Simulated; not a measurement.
**The substitutional impurity Ga_Mg in MgO (Fm-3m) at charge 0**

How does the lattice of MgO (Fm-3m) respond to Ga_Mg at charge 0, and which states lie at the filling edge? The model is a cell of 54 host atoms with 1 Mg taken out and 1 Ga put in.

Main program and level: unnamed code; plane-wave PAW DFT, r2SCAN; relaxation and single points of a defect supercell.

## (1) The starting structure

The cell holds 54 atoms: 26 Mg, 27 O and 1 Ga. Cell: a = 8.925 Å, b = 8.925 Å, c = 8.925 Å, α = 60.0°, β = 60.0°, γ = 60.0°. It derives from MgO (space group Fm-3m). Nearest the centre at fractional (0.667, 0.667, 0.333): Ga51 at 0.00 Å, O28 at 2.10 Å, O44 at 2.10 Å, O32 at 2.10 Å, O34 at 2.10 Å, O46 at 2.10 Å, O50 at 2.10 Å, Mg9 at 2.98 Å.

Coordinates:

```xyz
54
Lattice="0.0000 6.3112 6.3112 6.3112 0.0000 6.3112 6.3112 6.3112 0.0000" Properties=species:S:1:pos:R:3 pbc="T T T"
Mg    0.0000    0.0000    0.0000
O     2.1037    2.1037    2.1037
Mg    2.1037    2.1037    0.0000
O     4.2075    4.2075    2.1037
Mg    4.2075    4.2075    0.0000
O     6.3112    6.3112    2.1037
Mg    2.1037    0.0000    2.1037
O     4.2075    2.1037    4.2075
Mg    4.2075    2.1037    2.1037
O     6.3112    4.2075    4.2075
Mg    6.3112    4.2075    2.1037
O     8.4150    6.3112    4.2075
Mg    4.2075    0.0000    4.2075
O     6.3112    2.1037    6.3112
Mg    6.3112    2.1037    4.2075
O     8.4150    4.2075    6.3112
Mg    8.4150    4.2075    4.2075
O    10.5187    6.3112    6.3112
Mg    0.0000    2.1037    2.1037
O     2.1037    4.2075    4.2075
Mg    2.1037    4.2075    2.1037
O     4.2075    6.3112    4.2075
Mg    4.2075    6.3112    2.1037
O     6.3112    8.4150    4.2075
Mg    2.1037    2.1037    4.2075
O     4.2075    4.2075    6.3112
Mg    4.2075    4.2075    4.2075
O     6.3112    6.3112    6.3112
Mg    6.3112    6.3112    4.2075
O     8.4150    8.4150    6.3112
Mg    4.2075    2.1037    6.3112
O     6.3112    4.2075    8.4150
Mg    6.3112    4.2075    6.3112
O     8.4150    6.3112    8.4150
Mg    8.4150    6.3112    6.3112
O    10.5187    8.4150    8.4150
Mg    0.0000    4.2075    4.2075
O     2.1037    6.3112    6.3112
Mg    2.1037    6.3112    4.2075
O     4.2075    8.4150    6.3112
Mg    4.2075    8.4150    4.2075
O     6.3112   10.5187    6.3112
Mg    2.1037    4.2075    6.3112
O     4.2075    6.3112    8.4150
Mg    4.2075    6.3112    6.3112
O     6.3112    8.4150    8.4150
Mg    6.3112    8.4150    6.3112
O     8.4150   10.5187    8.4150
Mg    4.2075    4.2075    8.4150
O     6.3112    6.3112   10.5187
Ga    6.3112    6.3112    8.4150
O     8.4150    8.4150   10.5187
Mg    8.4150    8.4150    8.4150
O    10.5187   10.5187   10.5187
```

Known beforehand: the electronic dielectric constant, 3.24, and the static one, 10.37, from a response run on this crystal (DFPT, PBEsol) at that run's own cell.

The cell's shortest repeat is 8.9 Å.

The run is spin-polarised, with the moment locked to 1 μB.

## (2) Relaxing the atoms, r2SCAN

Each atom starts 0.05 Å or so off its site in a random direction: a symmetric start keeps its symmetry, and would miss off-centre moves and Jahn–Teller distortions. Forces are taken at one point at (¼, ¼, ¼). The electron count is odd, so at least one spin is unpaired; this run locks the moment at 1 μB.

q0_M1.relax/input.yaml

```yaml
crystal:
  lattice:
    - [0.0, 2.10374764, 2.10374764]
    - [2.10374764, 0.0, 2.10374764]
    - [2.10374764, 2.10374764, 0.0]
  atoms:
    - { symbol: Mg, position: [0.0, 0.0, 0.0] }
    - { symbol: O, position: [0.5, 0.5, 0.5] }
  supercell: [3, 3, 3]
  defects: [{ substitution: { at: 50, symbol: Ga } }]
basis:
  ecutwfc: 500
  xc_grid: 2
hamiltonian:
  xc: r2scan
  pseudopotentials: { kind: paw, paw: { folder: soft_1 } }
kpoints:
  mp_grid: { grid: [1, 1, 1], shift: [0.25, 0.25, 0.25] }
magnetization:
  spin_polarized: true
  initial_magnetization: 1
  spin_locking: { lock_magnetization: hard }
scf:
  occupations: { method: fixed }
  max_iter: 100
output:
  forces: true
  charged_corrections: { epsilon: 3.24, static_epsilon: 10.37 }
relax:
  f_tol: 0.02
  max_steps: 80
  random_displacement: { amplitude: 0.05, seed: 4626 }
checkpoint:
  write: "../q0_M1.relax.run"
  compress: false
  write_wavefunctions: true
  write_every: 100000
```

Command:

```bash
$ dft run input.yaml --threads 4 --pin off --max-ram 7536MiB --backend cpu --events-out ev --progress --plain --runs-dir out
```

Numbers of over 12 decimals in the logs are rounded to 6 here.

Output:

```text
[... repeated set-up lines and file paths are left out, and long positions are rounded to six places ...]
Warning: This run holds its total moment fixed (magnetization.spin_locking.lock_magnetization: hard) and mixes its density by anderson or broyden (scf.mixing.algorithm, typed or taken by auto). [...]
Engine: dft, aarch64-unknown-linux-gnu
Pseudopotentials: kind: paw
Pseudopotential: Mg, paw, valence charge 10, recommended cutoff 500 eV (meta_gga), soft_1/Mg.paw
Pseudopotential: O, paw, valence charge 6, recommended cutoff 500 eV (meta_gga), soft_1/O.paw
Pseudopotential: Ga, paw, valence charge 13, recommended cutoff 500 eV (meta_gga), soft_1/Ga.paw
Functional definition: r2SCAN
  parameter k0 = 0.174
  parameter k1 = 0.065
  parameter a1 = 4.9479
  exchange = r2scan_x(k0 = k0, k1 = k1, a1 = a1)
  correlation = r2scan_c
Crystal: 54 atoms, lattice volume = 502.776 Å³
Basis set: ecut = 500 eV, 12675 PW (Γ), exchange–correlation on 144×144×144 points (8 copies of the dense FFT grid, shifted against one another)
Bands: 272, of which v1, the nominal top of the filled ones, is band 218 counted from 1 (217 counted from 0)
Symmetry: 1 space group operations
k-points: 1
Non-local potential: Mg, projectors of the file, l = 0: 3, l = 1: 2, l = 2: 1
Non-local potential: O, projectors of the file, l = 0: 2, l = 1: 2, l = 2: 1
Non-local potential: Ga, projectors of the file, l = 0: 2, l = 1: 2, l = 2: 3, l = 3: 1
PAW form: soft (Blöchl's): semilocal exchange-correlation on the pseudo side does not see the compensation charge
PAW frozen core: Mg, regenerated for the run's functional (the file was generated under x = pbe(κ = 0.804, μ = 0.219515), c = pbe(β = 0.066725))
PAW frozen core: O, regenerated for the run's functional (the file was generated under x = pbe(κ = 0.804, μ = 0.219515), c = pbe(β = 0.066725))
PAW frozen core: Ga, regenerated for the run's functional (the file was generated under x = pbe(κ = 0.804, μ = 0.219515), c = pbe(β = 0.066725))
PAW one-centre angular grid: Mg, 302 points (default); XC on 224 Gauss nodes
PAW one-centre angular grid: O, 302 points (default); XC on 160 Gauss nodes
PAW one-centre angular grid: Ga, 590 points (default); XC on 160 Gauss nodes
Initial density: superposition of atomic densities (chi_scale 0.1, normalization cell, long waves kept (reshape's long-wave potential 0.05 eV rms))
Starting moments: Σ|m| = 1 μB on 54 of 54 sites
Initial wavefunctions: pseudopotential atomic-orbital guess
Functional: x = r2scan, c = r2scan; τ floored in thin density (d = 2e-4 eV/Å³)
SCF iter   1: F=—  HF=-69301.289235 eV  |F-HF|=—  |Δ(HF+E_count)|=         —  Δρ=4.32e-2 (↑3.85e-2 ↓4.32e-2)  dr2=1.82e1  dr2_τ=4.81e-1  dr2_m=4.33e-2  M=1.000 μB ∫|m|=1.033 μB  β_m=1.20  ethr=3.10e-3  ⟨swp⟩=4.0  Hψ=1684  notcnv=0  defer=104
preconditioner: auto → Resta (q_TF=auto, 2.663 Å⁻¹)  ε∞=3.1  [insulator: Δε(μ)=1.660 eV  Ē_g=17.420 eV  n_scr=168 (ndim 8)  ℏωp=25.0 eV  f_vac=0.000  ε∞_Penn≈3.1]
spin=Collinear: Resta preconditioning applied to the charge; magnetization (m = ρ↑ − ρ↓) channel mixes plain (no charge-response kernel on spin).
SCF iter   2: F=—  HF=-69306.784939 eV  |F-HF|=—  |Δ(HF+E_count)|=    5.50e0  Δρ=2.84e-2 (↑2.84e-2 ↓2.82e-2)  dr2=9.15e0  dr2_τ=8.17e-2  dr2_m=7.79e-3  M=1.000 μB ∫|m|=1.117 μB  β_m=1.20  ethr=3.10e-3  ⟨swp⟩=3.0  Hψ=993  notcnv=0  defer=103  κ⁻¹=1.0e0(r=1)
SCF iter   3: F=—  HF=-69310.475661 eV  |F-HF|=—  |Δ(HF+E_count)|=    3.69e0  Δρ=1.02e-2 (↑9.37e-3 ↓1.02e-2)  dr2=1.23e0  dr2_τ=2.33e-2  dr2_m=4.13e-3  M=1.000 μB ∫|m|=1.199 μB  β_m=1.20  ethr=2.10e-3  ⟨swp⟩=2.5  Hψ=846  notcnv=0  defer=101  κ⁻¹=9.5e-2(r=2)
SCF iter   4: F=—  HF=-69311.534947 eV  |F-HF|=—  |Δ(HF+E_count)|=    1.06e0  Δρ=4.64e-3 (↑4.22e-3 ↓4.64e-3)  dr2=1.92e-1  dr2_τ=3.83e-3  dr2_m=1.77e-3  M=1.000 μB ∫|m|=1.193 μB  β_m=1.20  ethr=2.82e-4  ⟨swp⟩=3.0  Hψ=969  notcnv=0  defer=105  κ⁻¹=1.2e-2(r=3)
SCF iter   5: F=—  HF=-69311.653847 eV  |F-HF|=—  |Δ(HF+E_count)|=   1.19e-1  Δρ=2.07e-3 (↑2.07e-3 ↓1.67e-3)  dr2=3.24e-2  dr2_τ=5.50e-4  dr2_m=1.03e-3  M=1.000 μB ∫|m|=1.173 μB  β_m=1.20  ethr=4.41e-5  ⟨swp⟩=2.5  Hψ=890  notcnv=0  defer=105  κ⁻¹=3.2e-3(r=4)
SCF iter   6: F=—  HF=-69311.673987 eV  |F-HF|=—  |Δ(HF+E_count)|=   2.01e-2  Δρ=6.49e-4 (↑5.89e-4 ↓6.49e-4)  dr2=3.36e-3  dr2_τ=7.65e-5  dr2_m=1.09e-4  M=1.000 μB ∫|m|=1.174 μB  β_m=1.20  ethr=7.44e-6  ⟨swp⟩=2.0  Hψ=889  notcnv=0  defer=105  κ⁻¹=8.4e-4(r=5)
SCF iter   7: F=—  HF=-69311.679603 eV  |F-HF|=—  |Δ(HF+E_count)|=   5.62e-3  Δρ=3.29e-4 (↑3.18e-4 ↓3.29e-4)  dr2=7.95e-4  dr2_τ=2.48e-5  dr2_m=1.89e-6  M=1.000 μB ∫|m|=1.176 μB  β_m=1.20  ethr=7.72e-7  ⟨swp⟩=2.0  Hψ=748  notcnv=0  defer=105  κ⁻¹=2.6e-5(r=6)
SCF iter   8: F=—  HF=-69311.681598 eV  |F-HF|=—  |Δ(HF+E_count)|=   2.00e-3  Δρ=1.20e-4 (↑1.20e-4 ↓1.04e-4)  dr2=1.23e-4  dr2_τ=3.14e-6  dr2_m=3.43e-6  M=1.000 μB ∫|m|=1.175 μB  β_m=1.20  ethr=1.83e-7  ⟨swp⟩=2.0  Hψ=887  notcnv=0  defer=105  κ⁻¹=1.2e-5(r=7)
SCF iter   9: F=—  HF=-69311.681820 eV  |F-HF|=—  |Δ(HF+E_count)|=   2.22e-4  Δρ=3.55e-5 (↑3.55e-5 ↓3.43e-5)  dr2=8.67e-6  dr2_τ=2.05e-7  dr2_m=1.72e-7  M=1.000 μB ∫|m|=1.176 μB  β_m=1.20  ethr=2.82e-8  ⟨swp⟩=2.0  Hψ=885  notcnv=0  defer=105  κ⁻¹=2.2e-6(r=8)
SCF iter  10: F=—  HF=-69311.681837 eV  |F-HF|=—  |Δ(HF+E_count)|=   1.72e-5  Δρ=2.49e-5 (↑2.49e-5 ↓2.48e-5)  dr2=3.95e-6  dr2_τ=9.83e-8  dr2_m=7.27e-9  M=1.000 μB ∫|m|=1.176 μB  β_m=1.20  ethr=1.99e-9  ⟨swp⟩=3.0  Hψ=1208  notcnv=0  κ⁻¹=1.4e-7(r=8)
SCF iter  11: F=—  HF=-69311.681851 eV  |F-HF|=—  |Δ(HF+E_count)|=   1.42e-5  Δρ=1.08e-5 (↑1.08e-5 ↓6.77e-6)  dr2=5.25e-7  dr2_τ=8.95e-9  dr2_m=4.62e-8  M=1.000 μB ∫|m|=1.176 μB  β_m=1.20  ethr=9.09e-10  ⟨swp⟩=3.0  Hψ=1170  notcnv=0  κ⁻¹=3.0e-7(r=8)
SCF iter  12: F=-69311.681852 eV  HF=-69311.681852 eV  |F-HF|=5.04e-8  |Δ(HF+E_count)|=   5.79e-7  Δρ=4.21e-6 (↑3.48e-6 ↓4.21e-6)  dr2=1.10e-7  dr2_τ=1.30e-9  dr2_m=1.79e-9  M=1.000 μB ∫|m|=1.176 μB  ethr=1.21e-10  ⟨swp⟩=2.5  Hψ=1069  notcnv=0
SCF 1 converged in 12 iterations: F = -69311.681852 eV  dr2 = 1.10e-7
  greatest PAW one-centre occupation: 1.000 electrons in one spin orbital (limit 2), on the Mg atom at site 48 (counted from 0), in its partial waves of l = 0
relax step   1: F+E_penalty+E_count = -69311.68185182 eV  Δ(F+E_penalty+E_count) = +0.000e0 eV  max|allowed force component| = 8.966e-1 eV/Å  Δτ_max = 0.0000 Å  (12 SCF iters, dr2 threshold 1.00e-5 eV, accepted)
[... the SCF cycles and remarks between the steps are left out from here to the last step ...]
relax step   2: F+E_penalty+E_count = -69312.20766426 eV  Δ(F+E_penalty+E_count) = -5.258e-1 eV  max|allowed force component| = 6.065e-1 eV/Å  Δτ_max = 0.0461 Å  (7 SCF iters, dr2 threshold 5.02e-5 eV, accepted)
relax step   3: F+E_penalty+E_count = -69312.49526738 eV  Δ(F+E_penalty+E_count) = -2.876e-1 eV  max|allowed force component| = 4.095e-2 eV/Å  Δτ_max = 0.0533 Å  (8 SCF iters, dr2 threshold 2.30e-5 eV, accepted)
SCF iter   1: F=—  HF=-69312.495107 eV  |F-HF|=—  |Δ(HF+E_count)|=         —  Δρ=1.79e-4 (↑1.41e-4 ↓1.79e-4)  dr2=2.24e-4  dr2_τ=9.08e-4  dr2_m=2.44e-5  M=1.000 μB ∫|m|=1.201 μB  β_m=1.20  ethr=8.30e-7  ⟨swp⟩=4.5  Hψ=1024  notcnv=0  defer=105
SCF iter   2: F=—  HF=-69312.495213 eV  |F-HF|=—  |Δ(HF+E_count)|=   1.06e-4  Δρ=1.10e-4 (↑1.10e-4 ↓9.91e-5)  dr2=1.22e-4  dr2_τ=2.12e-6  dr2_m=7.13e-7  M=1.000 μB ∫|m|=1.201 μB  β_m=1.20  ethr=5.16e-8  ⟨swp⟩=2.0  Hψ=813  notcnv=0  defer=105  κ⁻¹=1.0e0(r=1)
SCF iter   3: F=—  HF=-69312.495202 eV  |F-HF|=—  |Δ(HF+E_count)|=   1.09e-5  Δρ=7.23e-5 (↑6.63e-5 ↓7.23e-5)  dr2=5.61e-5  dr2_τ=8.74e-7  dr2_m=1.40e-7  M=1.000 μB ∫|m|=1.201 μB  β_m=1.20  ethr=2.80e-8  ⟨swp⟩=1.5  Hψ=537  notcnv=0  defer=94  κ⁻¹=1.6e-2(r=2)
SCF iter   4: F=—  HF=-69312.495781 eV  |F-HF|=—  |Δ(HF+E_count)|=   5.79e-4  Δρ=1.84e-5 (↑1.72e-5 ↓1.84e-5)  dr2=3.84e-6  dr2_τ=5.71e-8  dr2_m=1.66e-7  M=1.000 μB ∫|m|=1.201 μB  β_m=1.20  ethr=1.29e-8  ⟨swp⟩=2.0  Hψ=674  notcnv=0  defer=94  κ⁻¹=2.1e-3(r=3)
SCF iter   5: F=—  HF=-69312.495782 eV  |F-HF|=—  |Δ(HF+E_count)|=   1.32e-6  Δρ=1.06e-5 (↑1.06e-5 ↓9.42e-6)  dr2=1.17e-6  dr2_τ=1.78e-8  dr2_m=9.47e-9  M=1.000 μB ∫|m|=1.201 μB  β_m=1.20  ethr=8.83e-10  ⟨swp⟩=2.0  Hψ=667  notcnv=0  defer=94  κ⁻¹=9.2e-4(r=4)
SCF iter   6: F=—  HF=-69312.495782 eV  |F-HF|=—  |Δ(HF+E_count)|=   2.54e-7  Δρ=5.34e-6 (↑4.98e-6 ↓5.34e-6)  dr2=2.55e-7  dr2_τ=4.17e-9  dr2_m=3.43e-9  M=1.000 μB ∫|m|=1.201 μB  β_m=1.20  ethr=2.69e-10  ⟨swp⟩=2.0  Hψ=674  notcnv=0  defer=94  κ⁻¹=8.3e-5(r=5)
SCF iter   7: F=-69312.495782 eV  HF=-69312.495782 eV  |F-HF|=1.57e-8  |Δ(HF+E_count)|=   5.17e-8  Δρ=3.16e-6 (↑3.16e-6 ↓2.86e-6)  dr2=8.25e-8  dr2_τ=1.56e-9  dr2_m=4.76e-10  M=1.000 μB ∫|m|=1.201 μB  ethr=2.30e-11  ⟨swp⟩=3.5  Hψ=1399  notcnv=0
SCF 4 converged in 7 iterations: F = -69312.495782 eV  dr2 = 8.25e-8
relax step   4: F+E_penalty+E_count = -69312.49578232 eV  Δ(F+E_penalty+E_count) = -5.149e-4 eV  max|allowed force component| = 3.530e-3 eV/Å  Δτ_max = 0.0046 Å  (7 SCF iters, accepted)
NSCF: frozen V_eff on 1 k-points
the band table was solved once a step of the walk had ended and its energy, with any forces and stress, was formed, with the checks that follow a solve (2209 applications of the Hamiltonian). They found nothing against the state; [...]
iter 1 solved again at ethr=1.90e-11 eV; its pass at ethr=3.10e-3 eV (dr2=8.25e-8 eV) is discarded
SCF iter   1: F=—  HF=-69312.495782 eV  |F-HF|=—  |Δ(HF+E_count)|=         —  Δρ=3.16e-6 (↑3.16e-6 ↓2.85e-6)  dr2=8.24e-8  dr2_τ=1.56e-9  dr2_m=4.75e-10  M=1.000 μB ∫|m|=1.201 μB  β_m=1.20  ethr=1.90e-11  ⟨swp⟩=1.0  Hψ=1510  notcnv=0
SCF iter   2: F=-69312.495782 eV  HF=-69312.495782 eV  |F-HF|=1.27e-8  |Δ(HF+E_count)|=   1.09e-8  Δρ=2.22e-6 (↑2.15e-6 ↓2.22e-6)  dr2=4.60e-8  dr2_τ=7.86e-10  dr2_m=2.73e-11  M=1.000 μB ∫|m|=1.201 μB  ethr=1.89e-11  ⟨swp⟩=2.5  Hψ=1073  notcnv=0
SCF 5 converged in 2 iterations: F = -69312.495782 eV  dr2 = 4.60e-8
NSCF: frozen V_eff on 1 k-points
the band table was solved once a step of the walk had ended and its energy, with any forces and stress, was formed, with the checks that follow a solve (1584 applications of the Hamiltonian). They found nothing against the state; [...]
SCF converged after 2 iterations
Stability not checked: this state was not tested for a lower state beside it, because the mixer in use, unlike msr1, does not test its closes by its own steps (another_mixer; see scf.mixing.algorithm and scf.lower_state_search)
Magnetization: 1.0000 μB (218.0000 up, 217.0000 down)
Absolute magnetization: 1.0936 μB (∫|ρ↑−ρ↓|, with the PAW one-centre terms)
Spin contamination: 0.0017 ħ² per cell (⟨S²⟩ above its minimum at these occupations)
Per-site moments (μB) at R_I (Å): [(0.00395207, 0.849953), (0.00170181, 0.864952), (0.000435004, 0.867245), [... 51 left out ...]
Free energy (F): -69312.495782 eV
Harris-Foulkes:  -69312.495782 eV  (|F-HF|=1.27e-8)
Internal energy: -69312.495782 eV  (E = F + TS)
E sigma→0 (E₀):  -69312.495782 eV
Fermi energy:    12.304355 (↑ 12.304355, ↓ 7.779386) eV
--- Per-component energies (eV) ---
  E_band       = -8100.241076
  E_kinetic    = 6648.155530
  E_local      = -45309.006122  (includes V_loc(G=0)·N_el)
  E_nonlocal   = 6373.789373
  E_hartree    = 15473.300410
  E_xc         = -2697.542545
  E_vxc        = -3860.217893  (∫ρ·V_xc dr)
  E_paw        = -14369.698822  (= ΣΔE_a)
  E_vpaw       = -3145.102149  (= ΣTr[D̂ρ^β])
  E_aug_tail   = 0.007648  (compensation charges beyond the density's cutoff)
  E_vtau       = 245.532217  (kinetic-family band-sum trace: ∫τ·v_τ [+ j·A + Jᵃ·Aᵃ] dr)
  E_ewald      = -35429.304369
  E_core_change = -2.196885  (= ΣΔE_core)
  E_smearing   = -0.000000  (= −TS)
  E_closure    = 0.000000  (closes the sum)
  Σ components = -69312.495782   (vs F -69312.495782, Δ=0.00e0)
--- Forces (eV/Å), atoms counted from 1 ---
  atom   1  Mg     0.00068653     0.00169996     0.00408026
  atom   2  O     -0.00079730    -0.00027331     0.00094047
  [... 25 atoms left out ...]
  atom  28  O     -0.00003663     0.00101988    -0.00158504
  [... 3 atoms left out ...]
  atom  32  O     -0.00072011    -0.00259953     0.00097126
  [... 1 atom left out ...]
  atom  34  O      0.00128804    -0.00062149    -0.00120125
  atom  35  Mg    -0.00072883     0.00009753    -0.00018297
  [... 8 atoms left out ...]
  atom  44  O     -0.00340009     0.00117188     0.00151428
  [... 1 atom left out ...]
  atom  46  O     -0.00128306     0.00232595    -0.00056335
  atom  47  Mg    -0.00204558     0.00010694    -0.00103459
  [... 2 atoms left out ...]
  atom  50  O     -0.00139938    -0.00031254     0.00396455
  atom  51  Ga     0.00037999    -0.00127750     0.00012320
  [... 1 atom left out ...]
  atom  53  Mg     0.00150866     0.00060700     0.00143986
  [... 1 atom left out ...]
  max |Σ_I F_I| component: 3.98e-2 eV/Å
--- Band table (eV) ---
  k-point 0 ↑: bands = ["-67.1196", "-67.1180", "-67.1175", "-67.1173", [... 264 left out ...] "21.2727", "21.4684", "21.4851", "21.5321"]
  k-point 0 ↓: bands = ["-67.1193", "-67.1176", "-67.1171", "-67.1169", [... 264 left out ...] "21.3033", "21.5037", "21.5443", "21.5775"]
--- Relaxed structure (4 steps of the walk, 4 accepted, 0 SCFs on fresh bases) ---
  F+E_penalty+E_count = -69312.49578232 eV   max|allowed force component| = 3.530e-3 eV/Å
  atoms:
    - { symbol: Mg, position: [0.001911, 0.000911, -0.001835] }
    - { symbol: O, position: [0.167468, 0.166479, 0.165825] }
    [... 25 atoms left out ...]
    - { symbol: O, position: [0.496251, 0.495242, 0.503775] }
    [... 3 atoms left out ...]
    - { symbol: O, position: [0.496288, 0.837629, 0.161387] }
    [... 1 atom left out ...]
    - { symbol: O, position: [0.496335, 0.837731, 0.503834] }
    - { symbol: Mg, position: [0.332942, 0.666490, 0.667152] }
    [... 8 atoms left out ...]
    - { symbol: O, position: [0.838616, 0.495302, 0.161404] }
    [... 1 atom left out ...]
    - { symbol: O, position: [0.838734, 0.495332, 0.503808] }
    - { symbol: Mg, position: [0.667493, 0.331930, 0.667167] }
    [... 2 atoms left out ...]
    - { symbol: O, position: [0.838684, 0.837658, 0.161473] }
    - { symbol: Ga, position: [0.667514, 0.666475, 0.332586] }
    [... 1 atom left out ...]
    - { symbol: Mg, position: [0.667507, 0.666487, 0.667137] }
    [... 1 atom left out ...]
```

The job ended after 3.5 min (4 threads of Arm Neoverse N1, shared host; peak memory 2.5 GiB).

Step by step:

| step | energy less that of the first step (eV) | largest force component (eV/Å) |
| --- | --- | --- |
| 1 | 0.0000 | 0.8966 |
| 2 | -0.5258 | 0.6065 |
| 3 | -0.8134 | 0.0409 |
| 4 | -0.8139 | 0.0035 |

The atoms that moved most (Å, from the sites as typed, ahead of the random displacement, the mean shift of all atoms taken out):

| atom | dx | dy | dz | length |
| --- | --- | --- | --- | --- |
| O28 | 0.000 | 0.000 | -0.058 | 0.058 |
| O34 | 0.058 | 0.000 | 0.001 | 0.058 |
| O46 | 0.000 | 0.058 | 0.001 | 0.058 |
| O32 | 0.000 | -0.057 | 0.000 | 0.057 |
| O44 | -0.057 | 0.000 | 0.000 | 0.057 |
| O50 | 0.000 | 0.000 | 0.057 | 0.057 |
| Mg23 | 0.014 | 0.000 | 0.000 | 0.014 |
| Mg29 | 0.000 | 0.000 | -0.014 | 0.014 |

The largest force component ends at 0.0035 eV/Å, within the tolerance of 0.02 eV/Å. The energy fell by 0.81 eV, counted from the randomly displaced start.

Neighbours of Ga51 at the end:

| atom | distance (Å) |
| --- | --- |
| O50 | 2.161 |
| O44 | 2.161 |
| O32 | 2.161 |
| O46 | 2.161 |
| O28 | 2.162 |
| O34 | 2.162 |
| Mg45 | 2.986 |
| Mg49 | 2.986 |
| Mg39 | 2.986 |
| Mg9 | 2.986 |
| Mg15 | 2.986 |
| Mg53 | 2.986 |
| Mg37 | 2.986 |
| Mg13 | 2.986 |
| Mg47 | 2.986 |
| Mg33 | 2.986 |

(Continued in part 2 of 2.)

[Logs are printed without paths, hosts, clocks, repeated set-up lines and the standing remarks that a program may print on its own settings, such as how far it seeks lower states.]

[Hosts, paths, dates, database ids (printed as entryN), source tags and the programs' standing remarks are cut or masked in the printed files.]

[A defect's name tells the site on which it was built; relaxed atoms can leave that site.]

[For some hosts the program warned that the k-mesh of the response run may be too coarse for force constants and the static dielectric constant; such warnings are not shown here.]
